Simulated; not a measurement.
# O_i (6-fold void) in HfO2 (P2_1/c), charge 0, part 2 of 2

Wanted: the geometry of O_i (6-fold void) at charge 0 in HfO2 (P2_1/c), and the states that it brings. We take a cell of 96 host atoms with 1 O put in.

Plane-wave PAW DFT, r2SCAN; relaxation and single points of a defect supercell.

So far. Step 2 (Relaxation, r2SCAN): Among the atoms that came to bonding distance: O22–O97 1.48 Å (from 2.13).

## (3) Single point on the relaxed structure

Level of this step: plane-wave PAW DFT, r2SCAN; single point of a neutral defect supercell on the structure relaxed with r2SCAN; PAW set soft_1.

Defect states can disperse in a cell of this size, so the energy is taken again at a 2×2×2 shifted mesh, on the relaxed structure. This run also reports how far each state near the gap is spread.

The sampling is now a 2×2×2 shifted mesh.

The input, q0.point/input.yaml:

```yaml
crystal:
  checkpoint: "../q0.relax.run"
  host: checkpoint
basis:
  ecutwfc: 500
  xc_grid: 2
hamiltonian:
  xc: r2scan
  pseudopotentials: { kind: paw, paw: { folder: soft_1 } }
kpoints:
  mp_grid: { grid: [2, 2, 2], shift: [0.5, 0.5, 0.5] }
scf:
  occupations: { method: fermi_dirac, width: 0.01 }
  max_iter: 100
output:
  forces: true
  eigenvalues: true
  charged_corrections:
    epsilon: [[5.04, 0.0, 0.14], [0.0, 5.07, 0.0], [0.14, 0.0, 4.75]]
    static_epsilon: [[20.65, 0.0, 1.35], [0.0, 18.84, 0.0], [1.35, 0.0, 15.26]]
    defect_position: [0.434648, 0.235182, 0.483403]
  eigenstates: { localisation: true }
  populations: true
  band_densities: [{ bands: [v1, v1] }, { bands: [c1, c1] }]
  write_density: true
  write_potential: true
  volumetric_format: npy
checkpoint:
  read: "../q0.relax.run"
  write: "../q0.point.run"
  compress: false
  write_wavefunctions: false
  write_every: 100000
```

Run with:

```sh
> dft run input.yaml --threads 5 --pin off --max-ram 37683MiB --backend cuda --events-out ev --progress --plain --runs-dir out
```

Numbers of over 12 decimals in the logs are rounded to 6 here.

The program printed:

```text
[...]
crystal.checkpoint: the structure is that of <dir>, a `relax` run, at its step 18: its result, under r2scan at a charge of 0 e; 97 atoms read, 0 with a starting moment; crystal.structure_sha256 for this input is
[...]
GPU FFT provider: cuFFT
GPU libraries: cuBLAS 13.8.2, cuFFT 12.4.0, cuSOLVER 12.3.4
Crystal: 97 atoms, lattice volume = 1107.655 Å³
Basis set: ecut = 500 eV, 28081 PW (Γ), exchange–correlation on 150×160×160 points (8 copies of the dense FFT grid, shifted against one another)
Bands: 734, of which v1, the nominal top of the filled ones, is band 611 counted from 1 (610 counted from 0)
Symmetry: 1 space group operations
[...]
k-points: 4 of 8 (time reversal used)
[...]
GPU buffer pool allocated for 480000 grid points (all kernels)
[...]
SCF iter   4: F=-540633.357566 eV  HF=-540633.357566 eV  |F-HF|=6.40e-9  |Δ(HF+E_count)|=   4.07e-9  Δρ=1.88e-6  dr2=2.76e-8  dr2_τ=2.89e-9  ethr=8.18e-12  ⟨swp⟩=11.5  Hψ=31454  notcnv=0
SCF 1 converged in 4 iterations: F = -540633.357566 eV  dr2 = 2.76e-8
[...]
SCF converged after 4 iterations
Free energy (F): -540633.357566 eV
[...]
Internal energy: -540633.357566 eV  (E = F + TS)
E sigma→0 (E₀):  -540633.357566 eV
Fermi energy:    15.043184 eV
[...]
--- Forces (eV/Å), atoms counted from 1 ---
  atom   1  Hf     0.00631903     0.00091907    -0.00338288
  atom   2  Hf     0.00796926     0.00180759    -0.00451612
  [... 2 atoms left out ...]
  atom   5  O     -0.00417082    -0.00021412     0.00680284
  [... 5 atoms left out ...]
  atom  11  O     -0.00167915    -0.00746950    -0.00463126
  [... 3 atoms left out ...]
  atom  15  Hf    -0.00519085    -0.00103676    -0.00724944
  [... 3 atoms left out ...]
  atom  19  O     -0.00004510    -0.00288540     0.00646282
  [... 2 atoms left out ...]
  atom  22  O      0.00321888    -0.00634400    -0.00238364
  [... 26 atoms left out ...]
  atom  49  Hf    -0.01001026     0.00497818    -0.00472566
  [... 10 atoms left out ...]
  atom  60  O     -0.00091959     0.00216876     0.00482109
  [... 8 atoms left out ...]
  atom  69  O      0.00420791     0.00168621     0.00113647
  [... 27 atoms left out ...]
  atom  97  O     -0.00148504     0.00315244     0.00817245
  max |Σ_I F_I| component: 2.95e-3 eV/Å
--- Band table (eV) ---
[...]
[... further k-points left out ...]
--- Löwdin populations: 97 sites ---
  site symbol       q [e]
     0     Hf     24.4913
     1     Hf     24.4875
  [... 2 atoms left out ...]
     4      O      6.7277
  [... 5 atoms left out ...]
    10      O      6.6696
  [... 3 atoms left out ...]
    14     Hf     24.5080
  [... 3 atoms left out ...]
    18      O      6.7203
  [... 2 atoms left out ...]
    21      O      6.3753
  [... 26 atoms left out ...]
    48     Hf     24.4934
  [... 10 atoms left out ...]
    59      O      6.6845
  [... 8 atoms left out ...]
    68      O      6.6712
  [... 27 atoms left out ...]
    96      O      6.3394
  spilling = 0.002704 (of n_electrons = 1222.000000)
--- Band densities, each state counted as filled ---
  window                                       electrons  max residual (eV)  cut levels
  bands: [v1, v1]                               2.000000            6.9e-10           0
  bands: [c1, c1]                               2.000000             2.3e-4           0
```

It took 18 s on 1 × NVIDIA H100 80GB HBM3 with 5 threads of AMD EPYC 7R13 (Zen 3), shared host; peak memory 4 GiB.

Under r2SCAN at a 2×2×2 shifted mesh the largest force component on this structure is 0.01 eV/Å.

From eigenstates.tsv, first k-point; energies on the run's zero. The participation number counts the atoms that a state is spread over, of 97; bands count from 0.

```csv
spin,band,energy (eV),occupation,participation,largest share on,share
both,605,12.280,2.00,53.0,O11,0.04
both,606,12.331,2.00,38.6,O70,0.05
both,607,12.383,2.00,20.5,O93,0.17
both,608,12.526,2.00,21.0,O11,0.07
both,609,12.581,2.00,22.3,O70,0.06
both,610,12.760,2.00,8.6,O22,0.22
both,611,17.329,0.00,6.2,O22,0.28
both,612,17.474,0.00,65.1,Hf4,0.03
both,613,17.555,0.00,65.4,Hf74,0.03
both,614,17.685,0.00,62.7,Hf13,0.04
both,615,17.807,0.00,53.2,Hf27,0.05
```

Under r2SCAN at the first k-point of a 2×2×2 shifted mesh, the highest filled state is spread over 9 of 97 atoms, and the lowest empty one, 4.57 eV above it, is spread over 6 of 97 atoms.

Löwdin populations of the atoms near the centre, and their excess over far atoms of the same element, which can also hold differences between inequivalent host sites (the log counts sites from 0):

```csv
atom,distance from the centre (Å),electrons,excess
O97,1.55,6.339,-0.360
O60,2.01,6.684,-0.015
O19,2.04,6.720,0.020
Hf15,2.08,24.508,0.014
O11,2.14,6.670,-0.030
O69,2.30,6.671,-0.029
O5,2.55,6.728,0.028
Hf49,2.69,24.493,0.000
```

Smooth density of the highest filled band in the ac plane at fractional y = 0.235, through the centre, with atoms of Hf within 0.45 Å of it.

Ten steps, logarithmic in the rise over the least value, from '0' (0.00 × 1e-2 Å⁻³) to '9' (3.40 × 1e-2 Å⁻³), each cell a mean:
```
00000000001223210000000000000
00000000013456643110000000000
00000000124689864232000000000
00000000024689852243200000000
00000000013566410021100000000
00000000000010013332000000000
00000000011001478753100000000
11000000123323799863100000000
11000000124323788752100000000
00000000022111344321000000000
00000000001122321000000000000
00000000000012221000000000000
00000000000001222100000000000
00000000000012332211000000000
00000000001234443122100000000
00000000001245432133210000000
00000000000122100112200000000
00000000000011111111000000000
00000000000011123210000000000
00000000013310145420000000000
00000000134211355320000000000
00000000254101233210000000000
00000000122100010000000000000
00000000000000000000000000000
```
Columns run along a (10.2 Å), rows up along c (10.6 Å). Atoms in or near the plane, at fractional coordinates: Hf at (0.14, 0.35), Hf at (0.36, 0.14), Hf at (0.14, 0.85), Hf at (0.36, 0.65), Hf at (0.64, 0.35), Hf at (0.86, 0.14), Hf at (0.64, 0.86), Hf at (0.86, 0.64).

Smooth density of the lowest empty band in the ac plane at fractional y = 0.235, through the centre, with atoms of Hf within 0.45 Å of it.

Ten steps, logarithmic in the rise over the least value, from '0' (0.000 Å⁻³) to '9' (0.052 Å⁻³), each cell a mean:
```
00112100000000011100000000000
00122100000000122310000000000
01221121100012234421121100000
12322221000012223323432100000
01113210000000000003321000000
00012111122100000001100000000
00001123454211110000000111000
01000135664333321001122211100
00000235656543210123332222110
00001223324321134554431111110
00000111001124677765420001110
00000000001246788886410000000
00010000001356789997400000000
00121000001245679997343100000
01211110000012356766764200000
01112321000000135777531100000
00002210000000246589840000000
00000100000000022488730000000
00000000022100000355310111000
00000001223210000011001211110
00000012333211000000012212100
00000111343111000000011102210
00001100110000000000000012210
00011100000000000000000011100
```
Columns run along a (10.2 Å), rows up along c (10.6 Å). Atoms in or near the plane, at fractional coordinates: Hf at (0.14, 0.35), Hf at (0.36, 0.14), Hf at (0.14, 0.85), Hf at (0.36, 0.65), Hf at (0.64, 0.35), Hf at (0.86, 0.14), Hf at (0.64, 0.86), Hf at (0.86, 0.64).

Electrostatic potential energy in the ac plane at fractional y = 0.235, through the centre, with atoms of Hf within 0.45 Å of it. With pseudopotentials it is smooth inside the atoms' cores, unlike the true potential.

Ten even steps from '_' (-19 eV) to '@' (19 eV), each cell a mean:
```
@@@@%%##**##%%%%@@@@@@@@@@@@@@@@%%####**##%%@@@@@@@@@@@@@@
@@%%++::..::++##%%@@@@@@@@@@@@%%##==....--**%%@@@@@@@@@@@@
%%++..__..__::**%%@@@@@@@@@@@@##--__....__==##@@@@@@@@@@@@
%%==__::--__::**%%@@@@@@@@@@%%**::__--..__==##@@@@@@@@@@@@
%%++..____..++##@@@@@@@@@@@@%%##--______--**%%@@@@@@@@@@@@
%%##++====**%%%%%%########%%%%%%##++==++##%%%%%%%%####%%%%
%%%%%%%%%%%%%%%%**--....--**%%%%%%%%%%%%@@@@%%**==::--**%%
####%%@@@@@@%%##--________++%%%%@@@@@@@@@@%%**::______--##
%%%%@@@@@@@@%%**::__..__..++%%@@@@@@@@@@@@##++________--##
@@@@@@@@@@@@%%##==..__..==##@@@@@@@@@@@@@@%%++::____::++%%
@@@@@@@@@@@@@@%%##**++**##@@@@@@@@@@@@@@@@%%##**++++**%%@@
@@@@@@@@@@@@@@@@%%%%%%%%@@@@@@@@@@@@@@@@@@@@%%%%%%%%%%@@@@
@@@@%%######%%%%@@@@@@@@@@@@@@@@%%%%######%%@@@@@@@@@@@@@@
@@%%++--..::++##%%@@@@@@@@@@@@%%##==::::==**%%@@@@@@@@@@@@
%%**..__..__::**%%@@@@@@@@@@@@##--__..____==##@@@@@@@@@@@@
%%==__..--__::**%%@@@@@@@@@@%%**..__--::__==##@@@@@@@@@@@@
%%++..____..++##@@@@@@@@@@@@%%##--______::**%%@@@@@@@@@@@@
%%##++====**##%%%%%%%%##%%%%%%%%**==--++##%%%%%%%%####%%%%
%%%%%%%%%%%%@@%%##++----++##%%%%%%%%%%%%%%%%%%**==::--**%%
####%%@@@@@@%%##==..____..++####%%@@@@@@@@%%**::______--##
%%%%@@@@@@@@%%**::__..__..++%%%%@@@@@@@@@@##++____..__--##
@@@@@@@@@@@@%%##==______--##@@@@@@@@@@@@@@%%++::____::++%%
@@@@@@@@@@@@@@%%##++==++##%%@@@@@@@@@@@@@@%%##**++++**%%@@
@@@@@@@@@@@@@@@@%%%%%%%%@@@@@@@@@@@@@@@@@@@@%%%%%%%%%%@@@@
```
Columns run along a (10.2 Å; values clipped at the 3rd and 97th percentile), rows up along c (10.6 Å). Atoms in or near the plane, at fractional coordinates: Hf at (0.14, 0.35), Hf at (0.36, 0.14), Hf at (0.14, 0.85), Hf at (0.36, 0.65), Hf at (0.64, 0.35), Hf at (0.86, 0.14), Hf at (0.64, 0.86), Hf at (0.86, 0.64).

## (4) Summary of results

```yaml
charge: 0
total_moment: none, the run has no spin polarisation
energy_gained_in_the_first_finished_relaxation_of_this_state_as_set_up: 5.85 eV, from the start as set up
largest_displacement_from_the_places_given_at_the_start: 1.55 Å
neighbours_of_o97: O 1.48, Hf 2.16, Hf 2.22, Hf 2.26, O 2.40, O 2.60, O 2.62, O 2.63, O 2.64 Å
highest_filled_state_at_the_first_k_point: spread over 9 of 97 atoms
lowest_empty_state_at_the_first_k_point: 4.57 eV above it, spread over 6 of 97 atoms
```

**Reading.** At charge 0 the cell relaxes by 5.85 eV from its start (a figure that depends in part on that start) in its first finished relaxation; after the last one (r2SCAN) atoms stand up to 1.55 Å from the places given at the start; at the first k-point the highest filled state is spread over 9 of 97 atoms and the lowest empty one lies 4.57 eV above it. place-levels (r2SCAN) holds charge 0 at 0 μB (lowest) and 2 μB (0.90 eV over the lowest), and puts (+1/0) at 0.27 eV and (0/−1) at 1.93 eV (no change of the lowest state) above the valence top, with a gap of 4.60 eV. The energy fell by 5.847 eV from the randomly displaced start; against the sites as typed, O97 ends farthest off, by 1.55 Å. O97 ends 1.55 Å from where it was put, so the defect's name tells the start alone. Limits: r2SCAN makes the gap too small and tends to spread out bound carriers; spin–orbit coupling, which can matter with heavy atoms, is left out.

[Logs are printed without paths, hosts, clocks, repeated set-up lines and the standing remarks that a program may print on its own settings, such as how far it seeks lower states.]

[Hosts, paths, dates, database ids (printed as entryN), source tags and the programs' standing remarks are cut or masked in the printed files.]

[A defect's name tells the site on which it was built; relaxed atoms can leave that site.]

[For some hosts the program warned that the k-mesh of the response run may be too coarse for force constants and the static dielectric constant; such warnings are not shown here.]
